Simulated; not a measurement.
# Angle-resolved view of the (110) face of CsCl-type CsI (12-atom slab), part 2 of 3

Aim: the bands that angle-resolved photoemission would see on the (110) face of CsCl-type CsI (12-atom slab), and the vacuum level. Spin–orbit coupling is left out of the bands unless a step names it.

DFT, PBE, plane-wave PAW, default files, scalar-relativistic (the session's first sound run).

So far, gap on the k-mesh (eV): step 2 (the crystal that the slab is cut from) 3.89.

### Step 4. Layer-resolved bands, DOS and potential

This is the main run. States are solved along the surface zone's path and weighed by where they lie along the normal, since photoemission sees the top layers.

Input file input.yaml:

```yaml
crystal:
  lattice:
    - [4.5667, 0.0, 0.0]
    - [0.0, 6.4582890753, 0.0]
    - [0.0, 0.0, 30.1457226882]
  atoms:
    - { symbol: Cs, position: [1.0, 0.0, 0.7727358509] }
    - { symbol: I, position: [0.5, 0.5, 0.7753648218] }
    - { symbol: Cs, position: [1.0, 0.5, 0.6657304588] }
    - { symbol: I, position: [0.5, 0.0, 0.6644615884] }
    - { symbol: Cs, position: [1.0, 0.0, 0.553558917] }
    - { symbol: I, position: [0.5, 0.5, 0.553558917] }
    - { symbol: Cs, position: [1.0, 0.5, 0.446441083] }
    - { symbol: I, position: [0.5, 0.0, 0.446441083] }
    - { symbol: Cs, position: [1.0, 0.0, 0.3342695412] }
    - { symbol: I, position: [0.5, 0.5, 0.3355384116] }
    - { symbol: Cs, position: [1.0, 0.5, 0.2272641491] }
    - { symbol: I, position: [0.5, 0.0, 0.2246351782] }
kpoints:
  mp_grid: { grid: [6, 4, 1] }
scf:
  occupations: { method: fermi_dirac, width: 0.02 }
  n_extra_bands: 30
hamiltonian:
  xc: pbe
  pseudopotentials: { kind: paw }
output:
  forces: true
  write_potential: true
  volumetric_format: []
  dos:
    projected: true
    de: 0.05
    e_range: [-30, 12]
    method: { smearing: { sigma: 0.12, scheme: gaussian } }
  eigenstates:
    kpoints:
      - [0.5, 0.0, 0.0]
      - [0.45, 0.0, 0.0]
      - [0.4, 0.0, 0.0]
      - [0.35, 0.0, 0.0]
      - [0.3, 0.0, 0.0]
      - [0.25, 0.0, 0.0]
      # [... 28 more points ...]
      - [0.5, 0.125, 0.0]
      - [0.5, 0.0625, 0.0]
    e_range: [-8.0, 6.0]
    unfold:
      supercell_matrix: [[1, 0, 0], [0, 1, 0], [0, 0, 1]]
      layers:
        axis: 3
        edges: [0.094227, 0.280766, 0.443868, 0.556132, 0.719233, 0.908052]
```

The run is started by

```bash
dft run input.yaml --threads 4 --pin off --max-ram 14336MiB --backend cpu --events-out ev --progress --plain --runs-dir out
```

Numbers of over 12 decimals in the logs are rounded to 6 here.

Output:

```text
[...]
Crystal: 12 atoms, lattice volume = 889.090 Å³
Basis set: ecut = 420 eV, 17399 PW (Γ), exchange–correlation on 64×90×432 points (8 copies of the dense FFT grid, shifted against one another)
Bands: 108, of which v1, the nominal top of the filled ones, is band 78 counted from 1 (77 counted from 0)
Symmetry: 8 space group operations
[...]
k-points: 12 of 24
[...]
SCF iter   1: F=—  HF=-79120.101976 eV  |F-HF|=—  |Δ(HF+E_count)|=         —  Δρ=4.83e-4  dr2=1.52e-2  ethr=1.77e-3  ⟨swp⟩=10.8  Hψ=7314  notcnv=0  defer=96
[...]
SCF iter   7: F=-79120.105882 eV  HF=-79120.105882 eV  |F-HF|=2.90e-9  |Δ(HF+E_count)|=   4.11e-8  Δρ=9.63e-7  dr2=1.17e-8  ethr=6.41e-11  ⟨swp⟩=22.4  Hψ=11647  notcnv=0
SCF 1 converged in 7 iterations: F = -79120.105882 eV  dr2 = 1.17e-8
[...]
SCF converged after 7 iterations
Free energy (F): -79120.105882 eV
[...]
Internal energy: -79120.105882 eV  (E = F + TS)
E sigma→0 (E₀):  -79120.105882 eV
Fermi energy:    2.685499 eV
[...]
--- Forces (eV/Å), atoms counted from 1 ---
  atom   1  Cs     0.00000000     0.00000000    -0.00652326
  atom   2  I     -0.00000000    -0.00000000     0.01024942
  atom   3  Cs     0.00000000    -0.00000000    -0.01268969
  atom   4  I     -0.00000000     0.00000000     0.01982213
  atom   5  Cs    -0.00000000    -0.00000000     0.04361151
  atom   6  I     -0.00000000     0.00000000     0.06818156
  atom   7  Cs     0.00000000     0.00000000    -0.04361151
  atom   8  I      0.00000000    -0.00000000    -0.06818156
  atom   9  Cs    -0.00000000     0.00000000     0.01268969
  atom  10  I      0.00000000    -0.00000000    -0.01982213
  atom  11  Cs    -0.00000000    -0.00000000     0.00652326
  atom  12  I      0.00000000     0.00000000    -0.01024942
  max |Σ_I F_I| component: 1.04e-17 eV/Å
--- Band table (eV; the first three rows and the last of 12) ---
  k-point 0: bands = [... 74 lower, 0.6656, 0.7250, 0.9705, 0.9713, 4.3835, 4.5166, 4.9908, 5.0506, ... 26 higher]
  k-point 1: bands = [... 74 lower, 0.6246, 0.6645, 0.9176, 0.9181, 4.8455, 4.8968, 5.2822, 5.3520, ... 26 higher]
  k-point 2: bands = [... 74 lower, 0.5960, 0.5960, 0.8669, 0.8669, 5.2957, 5.2957, 5.7682, 5.7682, ... 26 higher]
  k-point 11: bands = [... 74 lower, 0.5357, 0.5357, 0.6856, 0.6856, 5.1250, 5.1250, 5.4816, 5.4816, ... 26 higher]
```

Wall time 1.8 min (4 threads of Arm Neoverse V1, shared host); peak memory 3.4 GiB; 7.1 min of CPU time.

This step gave:

```yaml
share_of_occupied_states_in_no_projected_shell: 0.0047 of the occupied states in the window
```

A(k,E), total over k along the path and E. Zero: valence-band maximum.

Ten even steps from '0' (0.0 eV⁻¹) to '9' (18.2 eV⁻¹), each cell a mean:
```
6576744344443456666766532322111247876
5555577654555433455556689876667887555
5567864322112244543357754566766555555
5432256454444445567776556544445444445
0002223566556654422212122243343321000
0000001222222211000000000000000000000
0000000000100000000000000000000000000
0000000000000000000000000000000000000
0000000000000000000000000000000000000
0000000000000000000000000000000000000
0000000000000000000000000000000000000
0000000001111111100000000000000000000
3333446777777788888897654555554444433
5667898766655543333335689999998776665
6653310000001123333333211011222344466
0000000000000000000000000000000000000
0000000000000000000000000000000000000
0000000000000000000000000000000000000
0000000000000000000000000000000000000
0000000000000000000000000000000000000
0000000000000000000000000000000000000
0000000000000000000000000000000000000
```
Columns: k along the path (Å⁻¹) from 0 to 2.35 (not evenly spaced); rows upwards: E (eV) from -5.99 to 7.04.

A(k,E), top over k along the path and E. Zero: valence-band maximum.

Ten even steps from '0' (0.00 eV⁻¹) to '9' (3.34 eV⁻¹), each cell a mean:
```
5566743355555566566765431322111247865
4444488654555433344444579766566776344
5578743432222355543346665667777766655
7742255344554334567776568766667666667
0013342455445544544534343243343210000
0000003333233332000000000000000000000
0000000001110000000000000000000000000
0000000000000000000000000000000000000
0000000000000000000000000000000000000
0000000000000000000000000000000000000
0000000000000000000000000000000000000
0000000012332222222100000000000000000
4434578987766667777798886677776655444
8888874433334444334434457667777687888
2210000000000001112111100000000001122
0000000000000000000000000000000000000
0000000000000000000000000000000000000
0000000000000000000000000000000000000
0000000000000000000000000000000000000
0000000000000000000000000000000000000
0000000000000000000000000000000000000
0000000000000000000000000000000000000
```
Columns: k along the path (Å⁻¹) from 0 to 2.35 (not evenly spaced); rows upwards: E (eV) from -5.99 to 7.04.

A(k,E), middle over k along the path and E. Zero: valence-band maximum.

Values in eV⁻¹, 12 rows by 16 columns, each cell a mean:
```
1.57 1.86 1.75 1.32 1.15 1.20 1.32 1.69 1.77 1.85 1.50 1.08 0.72 1.48 2.17 1.70
1.51 1.54 1.78 1.18 0.74 0.75 1.09 1.26 1.52 2.13 1.56 1.80 2.16 1.58 1.17 1.47
0.08 0.22 0.66 1.32 1.71 1.56 1.26 0.75 0.50 0.18 0.55 0.71 0.74 0.61 0.40 0.08
0.01 0.01 0.02 0.08 0.13 0.10 0.03 0.02 0.02 0.02 0.02 0.03 0.03 0.02 0.02 0.01
0.01 0.01 0.01 0.02 0.02 0.02 0.01 0.01 0.01 0.01 0.01 0.01 0.01 0.01 0.01 0.01
0.02 0.02 0.02 0.02 0.03 0.03 0.02 0.02 0.02 0.02 0.02 0.02 0.02 0.02 0.02 0.02
0.46 0.43 0.54 1.08 1.40 1.39 1.48 1.27 1.24 0.76 0.58 0.68 0.66 0.59 0.55 0.49
2.25 2.31 2.25 1.72 1.38 1.44 1.47 1.30 1.43 2.08 2.26 2.15 2.37 2.20 2.20 2.23
0.23 0.08 0.05 0.03 0.03 0.04 0.07 0.23 0.24 0.08 0.05 0.05 0.05 0.06 0.13 0.25
0.01 0.01 0.01 0.01 0.01 0.01 0.01 0.01 0.01 0.01 0.01 0.01 0.01 0.01 0.01 0.01
0.01 0.01 0.01 0.00 0.00 0.00 0.00 0.01 0.01 0.01 0.01 0.01 0.01 0.01 0.01 0.01
0.00 0.00 0.00 0.00 0.00 0.00 0.00 0.00 0.00 0.00 0.00 0.00 0.00 0.00 0.00 0.00
```
Columns: k along the path (Å⁻¹) from 0 to 2.35 (not evenly spaced); rows upwards: E (eV) from -5.99 to 7.04.

Peaks of A(k,E) at the labelled points: for each region the eleven nearest the zero at most, each over 6 % of that point's highest, and the highest may be left out; weight and spread sum the levels within three half widths or 0.3 eV, so near peaks share levels. Peaks of the spectral function, the first 40 of 132 rows:

| point | weight on | E (eV) | A (1/eV) | weight near the peak | rms spread of levels (eV) |
| --- | --- | --- | --- | --- | --- |
| X | total | -1.55 | 10.88 | 7 | 0.118 |
| X | total | -1.43 | 25.29 | 9 | 0.149 |
| X | total | -1.31 | 14.63 | 10 | 0.146 |
| X | total | -1.21 | 18.84 | 9 | 0.128 |
| X | total | -1.13 | 17.53 | 7 | 0.157 |
| X | total | -0.85 | 10.6 | 6 | 0.204 |
| X | total | -0.79 | 11.55 | 5 | 0.133 |
| X | total | -0.71 | 10.88 | 5 | 0.133 |
| X | total | -0.55 | 10.98 | 6 | 0.156 |
| X | total | -0.51 | 11.23 | 6 | 0.156 |
| X | total | -0.37 | 14.31 | 4 | 0.085 |
| X | top | -1.21 | 6.488 | 1.444 | 0.076 |
| X | top | -0.85 | 2.612 | 1.095 | 0.178 |
| X | top | -0.71 | 2.463 | 0.873 | 0.117 |
| X | top | -0.37 | 4.221 | 0.804 | 0.068 |
| X | top | 5.05 | 6.818 | 1.693 | 0.078 |
| X | top | 5.17 | 3.674 | 1.693 | 0.078 |
| X | top | 5.47 | 1.61 | 1.276 | 0.201 |
| X | top | 5.63 | 3.045 | 1.026 | 0.15 |
| X | top | 5.91 | 2.327 | 1.227 | 0.18 |
| X | top | 6.05 | 2.679 | 0.82 | 0.079 |
| X | top | 6.41 | 1.306 | 0.644 | 0.168 |
| X | middle | -1.69 | 2.042 | 1.665 | 0.1 |
| X | middle | -1.43 | 8.079 | 1.761 | 0.109 |
| X | middle | -1.11 | 2.116 | 0.821 | 0.198 |
| X | middle | -0.79 | 2.053 | 1.112 | 0.141 |
| X | middle | -0.51 | 3.336 | 1 | 0.121 |
| X | middle | 5.07 | 2.463 | 0.474 | 0.063 |
| X | middle | 5.47 | 2.163 | 1.171 | 0.121 |
| X | middle | 5.65 | 3.915 | 1.128 | 0.095 |
| X | middle | 6.05 | 1.916 | 0.509 | 0.064 |
| X | middle | 6.41 | 2.209 | 1.016 | 0.153 |
| X | middle | 6.57 | 3.682 | 1.039 | 0.121 |
| Γ | total | -1.15 | 13.15 | 5 | 0.092 |
| Γ | total | -1.05 | 15.14 | 7 | 0.149 |
| Γ | total | -0.95 | 11.11 | 7 | 0.149 |
| Γ | total | -0.79 | 15.25 | 8 | 0.202 |
| Γ | total | -0.59 | 16.51 | 10 | 0.169 |
| Γ | total | -0.37 | 26.19 | 9 | 0.112 |
| Γ | total | -0.01 | 13.79 | 4 | 0.139 |

The DOS has structure finer than the step of the table below, so its rows give means over 1 eV, whole bins alone (the curve runs from -22.8 to 6.44 eV). Peaks (eV: height): total -20.6: 31.9, -7.5: 64.8, -1.2: 31.1, -0.5: 37.6; Cs 5p -7.5: 63.4; I 5p -1.2: 28.7, -0.5: 36.8; I 5s -10.8: 25.7; Cs 6s -1.3: 1.75, 4.1: 2.68, 4.5: 5.84, 5.1: 4.20.

* holds the states left over by the projection beside any projected weight of its own. DOS against E, zero at the valence-band maximum; means over each step; values in states/eV/cell:

| E (eV) | total | Cs 5p | I 5p | I 5s | Cs 6s | Cs 6p* | Cs 5s |
| --- | --- | --- | --- | --- | --- | --- | --- |
| -22 | 0 | 0 | 0 | 0 | 0 | 0 | 0 |
| -21 | 10.5 | 0.00109 | 0.0291 | 6.8e-4 | 0.153 | 0 | 10.3 |
| -20 | 1.48 | 1.8e-4 | 0.00433 | 9.5e-5 | 0.0276 | 0 | 1.44 |
| -19 | 0 | 0 | 0 | 0 | 0 | 0 | 0 |
| -18 | 0 | 0 | 0 | 0 | 0 | 0 | 0 |
| -17 | 0 | 0 | 0 | 0 | 0 | 0 | 0 |
| -16 | 0 | 0 | 0 | 0 | 0 | 0 | 0 |
| -15 | 0 | 0 | 0 | 0 | 0 | 0 | 0 |
| -14 | 0 | 0 | 0 | 0 | 0 | 0 | 0 |
| -13 | 0 | 0 | 0 | 0 | 0 | 0 | 0 |
| -12 | 0 | 0 | 0 | 0 | 0 | 0 | 0 |
| -11 | 10.3 | 0.149 | 0.00749 | 9.68 | 0.450 | 0.00853 | 0 |
| -10 | 1.71 | 0.0194 | 0.00117 | 1.64 | 0.0416 | 0.00158 | 0 |
| -9 | 0 | 0 | 0 | 0 | 0 | 0 | 0 |
| -8 | 19.8 | 19.3 | 0.234 | 0.132 | 0.0702 | 0.00475 | 0 |
| -7 | 16.2 | 15.9 | 0.112 | 0.0866 | 0.0728 | 0.00415 | 0 |
| -6 | 0 | 0 | 0 | 0 | 0 | 0 | 0 |
| -5 | 0 | 0 | 0 | 0 | 0 | 0 | 0 |
| -4 | 0 | 0 | 0 | 0 | 0 | 0 | 0 |
| -3 | 0 | 0 | 0 | 0 | 0 | 0 | 0 |
| -2 | 1.06 | 0 | 0.892 | 0.00190 | 0.149 | 0.0210 | 0 |
| -1 | 26.3 | 0 | 24.6 | 0.0410 | 0.900 | 0.686 | 0 |
| 0 | 8.68 | 0 | 8.51 | 0.00288 | 0.0307 | 0.139 | 0 |
| 1 | 0 | 0 | 0 | 0 | 0 | 0 | 0 |
| 2 | 0 | 0 | 0 | 0 | 0 | 0 | 0 |
| 3 | 0.0943 | 0 | 0.00126 | 0.0107 | 0.0706 | 0.0118 | 0 |
| 4 | 4.30 | 0 | 0.153 | 0.116 | 1.86 | 2.17 | 0 |
| 5 | 19.5 | 0 | 0.416 | 0.185 | 3.54 | 15.3 | 0 |

This run's widths, added to any smearing of the DOS itself: Gaussian 0.6 eV, Lorentzian 0.2 eV plus 0.08 an eV of depth. Table of intensity by binding energy, zero at the valence-band maximum; values in % of the maximum within 13 eV:

| binding energy (eV) | 21.2 eV | 60 eV | 250 eV | 1486.7 eV | 8047.8 eV |
| --- | --- | --- | --- | --- | --- |
| -1 | 1.64 | 2.29 | 2.33 | 2.17 | 2.06 |
| 0 | 22.6 | 34.5 | 32.9 | 28.1 | 24.7 |
| 1 | 46.6 | 61.7 | 65.4 | 67.0 | 64.0 |
| 2 | 4.98 | 5.42 | 6.61 | 8.09 | 8.37 |
| 3 | 1.81 | 2.07 | 2.30 | 2.40 | 2.48 |
| 4 | 2.05 | 2.20 | 2.42 | 2.49 | 2.61 |
| 5 | 3.49 | 3.51 | 3.84 | 4.02 | 4.22 |
| 6 | 8.94 | 8.32 | 9.17 | 10.1 | 10.6 |
| 7 | 49.8 | 42.5 | 48.0 | 56.7 | 59.9 |
| 8 | 79.1 | 84.4 | 81.2 | 73.4 | 69.7 |
| 9 | 13.3 | 16.2 | 17.1 | 15.0 | 15.7 |
| 10 | - | 14.1 | 20.5 | 16.5 | 21.8 |
| 11 | - | 13.3 | 22.8 | 21.0 | 31.6 |
| 12 | - | 3.73 | 5.97 | 5.68 | 8.24 |
| 13 | - | 1.82 | 2.71 | 2.52 | 3.45 |
| 14 | - | 1.21 | 1.80 | 1.66 | 2.25 |
| 15 | - | 0.968 | 1.50 | 1.38 | 1.90 |
| 16 | - | 0.904 | 1.51 | 1.39 | 1.98 |
| 17 | - | 1.00 | 1.84 | 1.70 | 2.51 |
| 18 | - | 1.38 | 2.76 | 2.58 | 3.96 |
| 19 | - | 2.51 | 5.41 | 5.16 | 8.15 |
| 20 | - | 6.19 | 13.8 | 13.3 | 21.2 |
| 21 | - | 10.2 | 21.4 | 18.4 | 28.1 |
| 22 | - | 4.88 | 9.93 | 8.09 | 12.0 |

Maxima picked by a test of local sharpness, so broad peaks and shoulders can be missing; peaks within 0.45 eV of a curve's cut are left out. Valence peaks, by row:

| photon energy (eV) | binding energy (eV) | height (% of the maximum within 13 eV) | main shell | its share (%) |
| --- | --- | --- | --- | --- |
| 21.2 | 7.636 | 100 | Cs 5p | 99.52 |
| 21.2 | 0.6358 | 57.48 | I 5p | 99.14 |
| 60 | 20.89 | 10.34 | Cs 5s | 97.78 |
| 60 | 10.49 | 18.37 | I 5s | 80.92 |
| 60 | 7.736 | 100 | Cs 5p | 98.39 |
| 60 | 0.5858 | 82.93 | I 5p | 99.09 |
| 250 | 20.84 | 21.95 | Cs 5s | 98.74 |
| 250 | 10.59 | 29.65 | I 5s | 88.59 |
| 250 | 7.686 | 100 | Cs 5p | 97.58 |
| 250 | 0.6358 | 82.31 | I 5p | 98.86 |
| 1487 | 20.74 | 19.35 | Cs 5s | 98.61 |
| 1487 | 10.64 | 25.1 | I 5s | 87.46 |
| 1487 | 7.586 | 100 | Cs 5p | 97.86 |
| 1487 | 0.6858 | 76.62 | I 5p | 98.8 |
| 8048 | 20.69 | 30.03 | Cs 5s | 98.94 |
| 8048 | 10.69 | 36.6 | I 5s | 91.48 |
| 8048 | 7.536 | 100 | Cs 5p | 97.18 |
| 8048 | 0.6858 | 70.53 | I 5p | 98.43 |

From the valence-band maximum. The planar mean, electrostatic potential by z:

| z (Å) | planar mean, electrostatic potential (eV) |
| --- | --- |
| 0 | 4.91 |
| 1 | 4.91 |
| 2 | 4.91 |
| 3 | 4.91 |
| 4 | 4.89 |
| 5 | 4.61 |
| 6 | 0.201 |
| 7 | -2.41 |
| 8 | 3.05 |
| 9 | 2.52 |
| 10 | -2.38 |
| 11 | 1.04 |
| 12 | 3.97 |
| 13 | -2.00 |
| 14 | -1.68 |
| 15 | 3.93 |
| 16 | -0.822 |
| 17 | -2.27 |
| 18 | 3.64 |
| 19 | 2.29 |
| 20 | -2.35 |
| 21 | 1.38 |
| 22 | 3.58 |
| 23 | -2.34 |
| 24 | -0.960 |
| 25 | 4.46 |
| 26 | 4.88 |
| 27 | 4.91 |
| 28 | 4.91 |
| 29 | 4.91 |
| 30 | 4.91 |

Window up to 6.4 eV. Shell moments, by row:

| element | shell | occupied states an atom | centre of occupied part (eV) | rms width of occupied part (eV) | centre up to the window's top (eV) | rms width up to the window's top (eV) |
| --- | --- | --- | --- | --- | --- | --- |
| Cs | 5s | 1.964 | -20.7 | 0.1665 | -20.7 | 0.1665 |
| Cs | 6s | 0.3159 | -6.011 | 6.307 | 2.548 | 5.412 |
| Cs | 5p | 5.909 | -7.555 | 0.3041 | -7.555 | 0.3041 |
| Cs | 6p* | 0.1442 | -1.079 | 1.289 | 5.349 | 1.165 |
| I | 5s | 1.931 | -10.61 | 0.7627 | -10.16 | 2.685 |
| I | 5p | 5.736 | -0.9048 | 1.001 | -0.7596 | 1.36 |

Recipe: projected DOS times atomic cross section and asymmetry factor (unpolarised light, 45° from the beam), occupied states only, Fermi edge at 20 K, a Lorentzian width of 0.2 eV growing by 0.08 eV per eV of binding energy, and a resolution of 0.6 eV. Each atom is damped by exp[−depth/(λ cos θ)], θ = 75° from the normal, λ from the universal curve. Curves are cut 10 eV under the photon energy, above any shell that the free atom's threshold puts out of reach, or at the lower edge of the window: 9.6 eV at 21.2 eV, 22.8 eV at 60 eV, 22.8 eV at 250 eV, 22.8 eV at 1486.7 eV and 22.8 eV at 8047.8 eV. A star in tables and legends marks shells that hold the states left over by the projection (0.5 % of the filled ones), a stand-in for orbitals that the files don't project on. Matrix elements of the solid and inelastic losses aren't modelled, nor non-dipole terms, which matter above 3 keV.

How the area divides among the shells (%):

| shell | 21.2 eV | 60 eV | 250 eV | 1486.7 eV | 8047.8 eV |
| --- | --- | --- | --- | --- | --- |
| Cs 5s | 0.0 | 9.0 | 16.3 | 15.0 | 20.8 |
| Cs 5p | 68.2 | 49.5 | 42.0 | 44.2 | 39.0 |
| I 5s | 0.0 | 8.8 | 13.3 | 11.7 | 15.9 |
| I 5p | 31.8 | 32.5 | 28.2 | 28.9 | 24.1 |

Regions along c: top from 21.7 to 27.4 Å, middle from 13.4 to 16.8 Å.

States with weight above 0.08 nearest the zero at Y of the zone, within the window kept, -1.7 to 7.0 eV (levels that the program groups as degenerate share a row):

| E (eV) | weight, total | weight, top | weight, middle |
| --- | --- | --- | --- |
| -1.66 | 2.00 | 0.09 | 0.60 |
| -1.43 | 2.00 | 0.26 | 0.10 |
| -1.18 | 2.00 | 0.49 | 0.40 |
| -0.69 | 2.00 | 0.33 | 0.38 |
| -0.57 | 2.00 | 0.42 | 0.32 |
| -0.50 | 2.00 | 0.41 | 0.30 |
| -0.45 | 2.00 | 0.01 | 0.10 |
| -0.38 | 2.00 | 0.01 | 1.00 |
| -0.10 | 2.00 | 0.98 | 0.01 |
| 4.32 | 2.00 | 0.87 | 0.02 |

States with weight above 0.08 nearest the zero at S of the zone, within the window kept, -1.7 to 7.0 eV (levels that the program groups as degenerate share a row):

| E (eV) | weight, total | weight, top | weight, middle |
| --- | --- | --- | --- |
| -1.30 | 2.00 | 0.02 | 0.33 |
| -1.17 | 2.00 | 0.04 | 0.72 |
| -1.07 | 2.00 | 0.08 | 0.52 |
| -1.05 | 2.00 | 0.08 | 0.42 |
| -0.93 | 2.00 | 0.94 | 0.05 |
| -0.80 | 2.00 | 0.30 | 0.21 |
| -0.58 | 2.00 | 0.60 | 0.40 |
| -0.44 | 2.00 | 0.59 | 0.20 |
| -0.29 | 2.00 | 0.35 | 0.36 |
| 4.15 | 2.00 | 0.16 | 0.50 |

The largest force component on a free atom is 0.020 eV/Å, so the atoms are at rest for these settings too.

[end of part 2 of 3]

[Logs are printed without paths, hosts, clocks, repeated set-up lines and the standing remarks that a program may print on its own settings, such as how far it seeks lower states.]

[Hosts, paths, dates, database ids (printed as entryN), source tags and the programs' standing remarks are cut or masked in the printed files.]

[Maps of the electrostatic potential energy from the program leave out the sawtooth potential of an applied field or a dipole correction, so their vacuum need not be flat; work functions include it.]
